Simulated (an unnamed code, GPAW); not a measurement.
# MgCu2N2 (model structure): what the settings do to the optical spectrum

Settings are changed, step by step, from a base run on MgCu2N2 (model structure). The cell was made here by substitution or stacking, whether or not such a phase is known. It was built so: All Ca replaced by Mg and P replaced by N in the I4/mmm structure of CaCu2P2. The cell is first relaxed with the unnamed code.

Method: DFT, PBE, plane-wave PAW (GPAW data sets), scalar-relativistic, RPA, optical limit, in GPAW 26.7.0.

This is a report of a sequence of runs, with most program output left out.

### Step 1. Set-up

The structure is tetragonal, space group I4/mmm (No. 139). The conventional cell has a = 3.417 Å, b = 3.417 Å, c = 8.249 Å, α = 90.00°, β = 90.00°, γ = 90.00°. Nearest to Cu lie 4 N at 2.02 Å. Nearest to Mg lie 8 N at 2.61 Å and 8 Cu at 2.68 Å. Nearest to N lie 1 N at 1.96 Å and 4 Cu at 2.02 Å and 4 Mg at 2.61 Å. All Ca replaced by Mg and P replaced by N in the I4/mmm structure of CaCu2P2. Farther neighbours and most contacts between anions are not listed.

Coordinates:

```
Cu Mg N
1.0
    -1.70827    1.70827    4.12433
     1.70827   -1.70827    4.12433
     1.70827    1.70827   -4.12433
Cu Mg N
2 1 2
Direct
  0.25000 0.75000 0.50000
  0.75000 0.25000 0.50000
  0.00000 0.00000 0.00000
  0.38122 0.38122 0.00000
  0.61878 0.61878 0.00000
```

### Step 2. Relaxation

The structure was built or cut out here, so it is relaxed before any spectrum is computed.

This step: DFT, PBE, plane-wave PAW, default files, scalar-relativistic, relaxation (unnamed code).

Input file input.yaml:

```yaml
crystal:
  lattice:
    - [-1.70827229, 1.70827229, 4.12433208]
    - [1.70827229, -1.70827229, 4.12433208]
    - [1.70827229, 1.70827229, -4.12433208]
  atoms:
    - { symbol: Cu, position: [0.25, 0.75, 0.5] }
    - { symbol: Cu, position: [0.75, 0.25, 0.5] }
    - { symbol: Mg, position: [0.0, 0.0, 0.0] }
    - { symbol: "N", position: [0.38122115, 0.38122115, 0.0] }
    - { symbol: "N", position: [0.61877885, 0.61877885, 0.0] }
kpoints:
  mp_grid: { grid: [9, 9, 9] }
scf:
  occupations: { method: fermi_dirac, width: 0.05 }
hamiltonian:
  xc: pbe
output:
  forces: true
  stress: true
relax:
  f_tol: 0.02
  max_steps: 50
  cell: {}
```

Run with:

```
dft run input.yaml --threads 1 --pin off --max-ram 4096MiB --backend cpu --events-out ev --progress --plain --runs-dir out
```

Elapsed: 92 s, on 1 thread of Arm Neoverse V2, shared host; peak memory 0.44 GiB.

The steps of the relaxation:

| step | energy less that of the first step (eV) | largest force component (eV/Å) | pressure (GPa) | volume (Å³) |
| --- | --- | --- | --- | --- |
| 1 | 0.0000 | 1.1282 | 21.05 | 48.14 |
| 2 | -0.2966 | 0.6283 | 10.06 | 50.75 |
| 3 | -0.4519 | 0.1506 | 1.05 | 53.36 |
| 4 | -0.4934 | 0.0122 | -0.93 | 54.04 |
| 5 | -0.4955 | 0.0206 | 0.30 | 53.60 |
| 6 | -0.4955 | 0.0010 | 0.00 | 53.67 |
| 7* | -0.5441 | 0.0344 | 1.19 | 53.67 |
| 8 | -0.5559 | 0.0272 | 0.54 | 54.29 |
| 9 | -0.5573 | 0.0237 | 0.21 | 54.89 |
| 10 | -0.5575 | 0.0096 | -0.12 | 54.90 |
| 11 | -0.5576 | 0.0007 | 0.01 | 54.87 |
| 12* | -0.5616 | 0.0001 | 0.02 | 54.87 |
| 13 | -0.5616 | 0.0002 | 0.00 | 54.90 |
| 14* | -0.5617 | 0.0003 | 0.00 | 54.90 |

Relaxation steps marked * repeat the geometry before them on a plane-wave basis chosen anew for their cell, so energy and pressure can jump there.

Forces are held to the 16 operations that the run works with; a distortion that breaks them can't arise in this run.

| cell as run | before | after | change |
| --- | --- | --- | --- |
| a (Å) | 4.780 | 5.391 | +12.8 % |
| b (Å) | 4.780 | 5.391 | +12.8 % |
| c (Å) | 4.780 | 5.391 | +12.8 % |
| α (°) | 138.12 | 143.58 | +4.0 % |
| β (°) | 138.12 | 143.58 | +4.0 % |
| γ (°) | 60.72 | 52.46 | -13.6 % |
| volume (Å³/atom) | 9.63 | 10.98 | +14.0 % |

The atoms that moved most (Å, as changes of fractional coordinates times the final cell):

| atom | dx | dy | dz | length |
| --- | --- | --- | --- | --- |
| N4 | 0.000 | 0.000 | -0.017 | 0.017 |
| N5 | 0.000 | 0.000 | 0.017 | 0.017 |

Final coordinates:

```xyz
5
Lattice="-1.6846 1.6846 4.8359 1.6846 -1.6846 4.8359 1.6846 1.6846 -4.8359" Properties=species:S:1:pos:R:3 pbc="T T T"
Cu    1.6846    0.0000    2.4179
Cu    0.0000    1.6846    2.4179
Mg    0.0000    0.0000    0.0000
N     0.0000    0.0000    3.6698
N     0.0000    0.0000    6.0020
```

The relaxation ends with a largest force component of 2.6e-4 eV/Å and a pressure of 0.00 GPa.

### Step 3. Ground state

First the ground state: is it a metal or has it a gap?

This step: DFT, PBE, plane-wave PAW (GPAW data sets), scalar-relativistic, ground state (GPAW 26.7.0).

Input file gs.py:

```python
from ase import Atoms
from ase.dft.bandgap import bandgap
from gpaw import GPAW, PW, FermiDirac

atoms = Atoms(['Cu', 'Cu', 'Mg', 'N', 'N'],
              cell=[[-1.684640381200, 1.684640381200, 4.835868676500],
                    [1.684640381200, -1.684640381200, 4.835868676500],
                    [1.684640381200, 1.684640381200, -4.835868676500]],
              scaled_positions=[[0.250000000000, 0.750000000000, 0.500000000000],
                                [0.750000000000, 0.250000000000, 0.500000000000],
                                [1.000000000000, 1.000000000000, 0.000000000000],
                                [0.379432597800, 0.379432597800, 0.000000000000],
                                [0.620567402200, 0.620567402200, 0.000000000000]],
              pbc=[True, True, True])
atoms.calc = GPAW(mode=PW(450), xc='PBE', kpts={'size': (9, 9, 9), 'gamma': True},
                  occupations=FermiDirac(0.05), maxiter=150, txt='gs.txt')
print('energy (eV)', atoms.get_potential_energy())
print('Fermi level (eV)', atoms.calc.get_fermi_level())
print('valence electrons', atoms.calc.get_number_of_electrons())
print('gap (eV)', bandgap(atoms.calc, output=None)[0])
print('direct gap (eV)', bandgap(atoms.calc, direct=True, output=None)[0])
atoms.calc.write('gs.gpw')
```

Run with:

```
OMP_NUM_THREADS=1 python gs.py
```

Read-outs, printed or worked out from the files:

| Quantity | Value |
| --- | --- |
| energy | -20.46 eV |
| Fermi energy | 7.421 eV |
| electrons | 42 |

There are states at the Fermi level within the smearing, so the occupations stay smeared and the carriers get a Drude term.

### Step 4. Bands for the response

At the fixed density, many empty bands are solved on the mesh of the response, since the spectrum sums over them.

This step: DFT, PBE, plane-wave PAW (GPAW data sets), scalar-relativistic, bands at fixed density (GPAW 26.7.0).

Input file nscf.py:

```python
from ase.dft.bandgap import bandgap
from gpaw import GPAW, FermiDirac

calc = GPAW('gs.gpw').fixed_density(kpts={'size': (14, 14, 14), 'gamma': True}, nbands=48, convergence={'bands': 42},
                                    occupations=FermiDirac(0.05), txt='nscf.txt')
print('gap (eV)', bandgap(calc, output=None)[0])
print('direct gap (eV)', bandgap(calc, direct=True, output=None)[0])
print('top band over the Fermi level (eV)', min(calc.get_eigenvalues(kpt=k)[41] for k in range(len(calc.get_ibz_k_points()))) - calc.get_fermi_level())
calc.write('full.gpw', mode='all')
```

Run with:

```
OMP_NUM_THREADS=1 python nscf.py
```

### Step 5. Dielectric function, RPA

Transitions between filled and empty bands, summed over the zone, give the optical response, so mesh, band count and broadening shape it.

The induced potential is part of this response.

This step: DFT, PBE, plane-wave PAW (GPAW data sets), scalar-relativistic, RPA, optical limit (GPAW 26.7.0).

Input file df.py:

```python
from gpaw.response.df import DielectricFunction

df = DielectricFunction('full.gpw', frequencies={'type': 'nonlinear', 'domega0': 0.03, 'omega2': 8},
                        ecut=30,
                        eta=0.05,
                        nbands=42,
                        rate=0.05,
                        txt='df.txt')
for direction in ['x', 'z']:
    df.get_dielectric_function(xc='RPA', direction=direction, filename=f'df_{direction}.csv')
```

Run with:

```
OMP_NUM_THREADS=1 python df.py
```

The Im ε has structure finer than the step of the table below, so its rows give means over 0.5 eV, whole bins alone (the curve runs from 0.305 to 20.7 eV). Peaks (eV: height): E ∥ x 0.94: 18.8, 2.86: 9.42, 4.98: 6.32; E ∥ z 1.04: 84.1.

Sum at mesh points, not converged in k. Table of Im ε by photon energy; means over each step:

| photon energy (eV) | E ∥ x | E ∥ z |
| --- | --- | --- |
| 1.0 | 16.1 | 69.3 |
| 1.5 | 8.34 | 38.4 |
| 2.0 | 3.96 | 11.3 |
| 2.5 | 7.69 | 5.84 |
| 3.0 | 7.56 | 3.54 |
| 3.5 | 6.79 | 4.39 |
| 4.0 | 4.77 | 3.85 |
| 4.5 | 4.25 | 3.26 |
| 5.0 | 5.66 | 3.07 |
| 5.5 | 4.50 | 3.02 |
| 6.0 | 4.36 | 2.19 |
| 6.5 | 5.59 | 3.44 |
| 7.0 | 5.15 | 4.08 |
| 7.5 | 5.63 | 3.70 |
| 8.0 | 4.97 | 3.63 |
| 8.5 | 3.95 | 3.08 |
| 9.0 | 3.31 | 2.98 |
| 9.5 | 3.52 | 2.58 |
| 10.0 | 3.57 | 3.38 |
| 10.5 | 3.49 | 3.10 |
| 11.0 | 2.93 | 2.33 |
| 11.5 | 2.61 | 1.60 |
| 12.0 | 2.42 | 1.61 |
| 12.5 | 1.80 | 1.46 |
| 13.0 | 1.52 | 1.42 |
| 13.5 | 1.48 | 1.36 |
| 14.0 | 1.32 | 1.17 |
| 14.5 | 1.13 | 1.05 |
| 15.0 | 0.906 | 1.05 |
| 15.5 | 0.845 | 1.15 |
| 16.0 | 0.857 | 1.24 |
| 16.5 | 0.781 | 1.02 |
| 17.0 | 0.658 | 0.856 |
| 17.5 | 0.583 | 0.761 |
| 18.0 | 0.550 | 0.729 |
| 18.5 | 0.554 | 0.690 |
| 19.0 | 0.533 | 0.623 |
| 19.5 | 0.477 | 0.580 |
| 20.0 | 0.423 | 0.584 |

### Step 6. ALDA kernel

ALDA on top of RPA lets exchange and correlation respond too.

This step: DFT, PBE, plane-wave PAW (GPAW data sets), scalar-relativistic, linear-response TDDFT with the ALDA kernel, optical limit (GPAW 26.7.0).

Edit df.py of step 5 so:

```diff
@@ -8,3 +8,3 @@
                         txt='df.txt')
-for direction in ['x', 'z']:
-    df.get_dielectric_function(xc='RPA', direction=direction, filename=f'df_{direction}.csv')
+for direction in ['x']:
+    df.get_dielectric_function(xc='ALDA', direction=direction, filename=f'df_{direction}.csv')
```

Run with:

```
OMP_NUM_THREADS=1 python df.py
```

The Im ε has structure finer than the step of the table below, so its rows give means over 0.5 eV, whole bins alone (the curve runs from 0.305 to 20.7 eV). Peaks (eV: height): base run 0.94: 18.8, 2.86: 9.42, 4.98: 6.32; ALDA kernel 0.94: 18.9, 2.86: 9.62, 4.98: 6.56.

The runs together. Table of Im ε by photon energy; means over each step:

| photon energy (eV) | base run | ALDA kernel |
| --- | --- | --- |
| 1.0 | 16.1 | 16.2 |
| 1.5 | 8.34 | 8.37 |
| 2.0 | 3.96 | 4.03 |
| 2.5 | 7.69 | 7.90 |
| 3.0 | 7.56 | 7.70 |
| 3.5 | 6.79 | 6.95 |
| 4.0 | 4.77 | 4.88 |
| 4.5 | 4.25 | 4.44 |
| 5.0 | 5.66 | 5.87 |
| 5.5 | 4.50 | 4.61 |
| 6.0 | 4.36 | 4.50 |
| 6.5 | 5.59 | 5.73 |
| 7.0 | 5.15 | 5.29 |
| 7.5 | 5.63 | 5.70 |
| 8.0 | 4.97 | 5.01 |
| 8.5 | 3.95 | 3.99 |
| 9.0 | 3.31 | 3.36 |
| 9.5 | 3.52 | 3.57 |
| 10.0 | 3.57 | 3.57 |
| 10.5 | 3.49 | 3.50 |
| 11.0 | 2.93 | 2.98 |
| 11.5 | 2.61 | 2.64 |
| 12.0 | 2.42 | 2.44 |
| 12.5 | 1.80 | 1.80 |
| 13.0 | 1.52 | 1.52 |
| 13.5 | 1.48 | 1.49 |
| 14.0 | 1.32 | 1.34 |
| 14.5 | 1.13 | 1.14 |
| 15.0 | 0.906 | 0.913 |
| 15.5 | 0.845 | 0.859 |
| 16.0 | 0.857 | 0.856 |
| 16.5 | 0.781 | 0.770 |
| 17.0 | 0.658 | 0.655 |
| 17.5 | 0.583 | 0.582 |
| 18.0 | 0.550 | 0.548 |
| 18.5 | 0.554 | 0.546 |
| 19.0 | 0.533 | 0.518 |
| 19.5 | 0.477 | 0.460 |
| 20.0 | 0.423 | 0.422 |

### Step 7. Broadening, 0.3 eV

Only the lines' width or shape changes, not the transitions.

This step: DFT, PBE, plane-wave PAW (GPAW data sets), scalar-relativistic, RPA, optical limit (GPAW 26.7.0).

Input file df.py:

```python
from gpaw.response.df import DielectricFunction

df = DielectricFunction('full.gpw', frequencies={'type': 'nonlinear', 'domega0': 0.03, 'omega2': 8},
                        ecut=30,
                        eta=0.3,
                        nbands=42,
                        rate=0.05,
                        txt='df.txt')
for direction in ['x']:
    df.get_dielectric_function(xc='RPA', direction=direction, filename=f'df_{direction}.csv')
```

Run with:

```
OMP_NUM_THREADS=1 python df.py
```

The Im ε has structure finer than the step of the table below, so its rows give means over 1 eV, whole bins alone (the curve runs from 0.305 to 20.7 eV). Peaks (eV: height): base run 0.9: 18.8, 2.9: 9.42, 5.0: 6.32; broadening, 0.3 eV 2.8: 7.13.

The runs together. Table of Im ε by photon energy; means over each step:

| photon energy (eV) | base run | broadening, 0.3 eV |
| --- | --- | --- |
| 1 | 15.4 | 12.7 |
| 2 | 5.24 | 6.02 |
| 3 | 7.49 | 6.67 |
| 4 | 5.18 | 5.14 |
| 5 | 5.15 | 4.86 |
| 6 | 4.62 | 4.64 |
| 7 | 5.39 | 5.07 |
| 8 | 4.91 | 4.62 |
| 9 | 3.45 | 3.56 |
| 10 | 3.65 | 3.43 |
| 11 | 2.96 | 2.90 |
| 12 | 2.29 | 2.27 |
| 13 | 1.57 | 1.64 |
| 14 | 1.31 | 1.33 |
| 15 | 0.922 | 0.998 |
| 16 | 0.850 | 0.863 |
| 17 | 0.661 | 0.702 |
| 18 | 0.555 | 0.592 |
| 19 | 0.533 | 0.544 |
| 20 | 0.449 | 0.480 |

### Step 8. A changed input

In this try the input is made faulty on purpose, to show what that does.

Edit df.py of step 7 so:

```diff
@@ -4,4 +4,4 @@
                         ecut=30,
-                        eta=0.3,
-                        nbands=42,
+                        eta=0.05,
+                        nbands=22,
                         rate=0.05,
```

Run with:

```
OMP_NUM_THREADS=1 python df.py
```

The run finished. A setting was moved off its sound value on purpose, so it serves as a test and not as the result.

The fault put into the input: too few bands in the response.

The base run's input doesn't have this fault.

The Im ε has structure finer than the step of the table below, so its rows give means over 1 eV, whole bins alone (the curve runs from 0.305 to 20.7 eV). Peaks (eV: height): sound run 0.9: 18.8, 2.9: 9.42, 5.0: 6.32; this run 0.9: 18.9, 2.8: 6.30.

The runs together. Im ε against photon energy; means over each step:

| photon energy (eV) | sound run | this run |
| --- | --- | --- |
| 1 | 15.4 | 15.2 |
| 2 | 5.24 | 3.75 |
| 3 | 7.49 | 4.01 |
| 4 | 5.18 | 0.948 |
| 5 | 5.15 | 0.504 |
| 6 | 4.62 | 0.597 |
| 7 | 5.39 | 0.161 |
| 8 | 4.91 | 0.0174 |
| 9 | 3.45 | 0.00812 |
| 10 | 3.65 | 0.00545 |
| 11 | 2.96 | 0.00397 |
| 12 | 2.29 | 0.00311 |
| 13 | 1.57 | 0.00286 |
| 14 | 1.31 | 0.0237 |
| 15 | 0.922 | 0.0604 |
| 16 | 0.850 | 0.0538 |
| 17 | 0.661 | 0.00425 |
| 18 | 0.555 | 0.00117 |
| 19 | 0.533 | 8.5e-4 |
| 20 | 0.449 | 6.8e-4 |

### Step 9. Local-field cutoff, 130 eV

The size of the dielectric matrix is changed.

Input file df.py:

```python
from gpaw.response.df import DielectricFunction

df = DielectricFunction('full.gpw', frequencies={'type': 'nonlinear', 'domega0': 0.03, 'omega2': 8},
                        ecut=130,
                        eta=0.05,
                        nbands=42,
                        rate=0.05,
                        txt='df.txt')
for direction in ['z']:
    df.get_dielectric_function(xc='RPA', direction=direction, filename=f'df_{direction}.csv')
```

Run with:

```
OMP_NUM_THREADS=1 python df.py
```

The Im ε has structure finer than the step of the table below, so its rows give means over 1 eV, whole bins alone (the curve runs from 0.305 to 20.7 eV). Peaks (eV: height): base run 1.0: 84.1; local-field cutoff, 130 eV 1.0: 74.5.

The runs together. Table of Im ε by photon energy; means over each step:

| photon energy (eV) | base run | local-field cutoff, 130 eV |
| --- | --- | --- |
| 1 | 56.5 | 53.0 |
| 2 | 13.5 | 15.0 |
| 3 | 3.79 | 3.87 |
| 4 | 3.87 | 4.02 |
| 5 | 3.15 | 3.27 |
| 6 | 2.56 | 2.58 |
| 7 | 3.92 | 3.87 |
| 8 | 3.47 | 3.47 |
| 9 | 2.87 | 2.84 |
| 10 | 3.20 | 3.11 |
| 11 | 2.34 | 2.37 |
| 12 | 1.55 | 1.56 |
| 13 | 1.41 | 1.40 |
| 14 | 1.18 | 1.17 |
| 15 | 1.06 | 1.06 |
| 16 | 1.19 | 1.15 |
| 17 | 0.852 | 0.865 |
| 18 | 0.729 | 0.740 |
| 19 | 0.619 | 0.614 |
| 20 | 0.580 | 0.584 |

### Step 10. Fewer bands

Transitions reach only as high as the empty bands summed, and the bands left out also lower the static response.

Input file df.py:

```python
from gpaw.response.df import DielectricFunction

df = DielectricFunction('full.gpw', frequencies={'type': 'nonlinear', 'domega0': 0.03, 'omega2': 8},
                        ecut=30,
                        eta=0.05,
                        nbands=28,
                        rate=0.05,
                        txt='df.txt')
for direction in ['x']:
    df.get_dielectric_function(xc='RPA', direction=direction, filename=f'df_{direction}.csv')
```

Run with:

```
OMP_NUM_THREADS=1 python df.py
```

The runs together. Table of Im ε by photon energy; read off at these points:

| photon energy (eV) | base run | fewer bands |
| --- | --- | --- |
| 0.50 | 25.1 | 25.0 |
| 1.00 | 17.6 | 17.6 |
| 1.50 | 6.91 | 6.92 |
| 2.00 | 4.15 | 4.14 |
| 2.50 | 7.46 | 7.45 |
| 2.86 | 9.41 | 9.44 |
| 3.00 | 7.18 | 7.19 |
| 3.50 | 7.11 | 7.10 |
| 3.59 | 7.49 | 7.49 |
| 4.00 | 4.65 | 4.67 |
| 4.50 | 4.57 | 4.56 |
| 5.00 | 6.23 | 6.24 |
| 5.50 | 4.08 | 4.12 |
| 6.00 | 4.26 | 4.30 |
| 6.39 | 5.87 | 5.95 |
| 6.50 | 5.61 | 5.70 |
| 7.00 | 5.06 | 5.12 |
| 7.50 | 5.66 | 5.80 |
| 8.00 | 4.80 | 4.97 |
| 8.50 | 3.84 | 4.00 |
| 9.00 | 3.35 | 3.50 |
| 9.50 | 3.34 | - |
| 10.00 | 3.38 | - |
| 10.50 | 3.50 | - |
| 11.00 | 2.81 | - |
| 11.50 | 2.45 | - |
| 12.00 | 2.49 | - |
| 12.50 | 1.71 | - |
| 13.00 | 1.47 | - |
| 13.50 | 1.50 | - |
| 14.00 | 1.31 | - |
| 14.50 | 1.10 | - |
| 15.00 | 0.904 | - |
| 15.50 | 0.815 | - |
| 16.00 | 0.852 | - |
| 16.50 | 0.777 | - |
| 17.00 | 0.655 | - |
| 17.50 | 0.573 | - |
| 18.00 | 0.540 | - |
| 18.50 | 0.539 | - |
| 19.00 | 0.523 | - |
| 19.50 | 0.486 | - |
| 20.00 | 0.406 | - |
| 20.50 | 0.509 | - |

### Step 11. Summary of results

What this shows: The carriers' damping of 0.05 eV is typed, not computed; it shapes the response at the lowest energies. The curves end at 21 eV, about where the summed bands run out. The cell grew by 14 % in the relaxation, which can come from the guessed start or, where layers or molecules are weakly bound, from the missing dispersion term; a larger cell lowers ε. In this version of GPAW the matrix elements of the optical limit are incomplete, which can lower ε − 1 by up to a tenth where first-row anions or d states rule, and shift it by more in d metals. GPAW's carrier term has the form −ωp²/(ω + i·rate)², which damps like twice the rate and fails at low energy, so the curves leave the lowest energies out. In the base run the sum runs over mesh points 0.19 Å⁻¹ apart with no interpolation, so peaks are partly noise of the mesh, and the Drude plasma energy, a sum over the Fermi surface, isn't converged.

[Machine, clock and banner lines and Python warnings are left out of the logs.]

[Logs are printed without paths, hosts, clocks, repeated set-up lines and the standing remarks that a program may print on its own settings, such as how far it seeks lower states.]

[Hosts, paths, dates, database ids (printed as entryN), source tags and the programs' standing remarks are cut or masked in the printed files.]
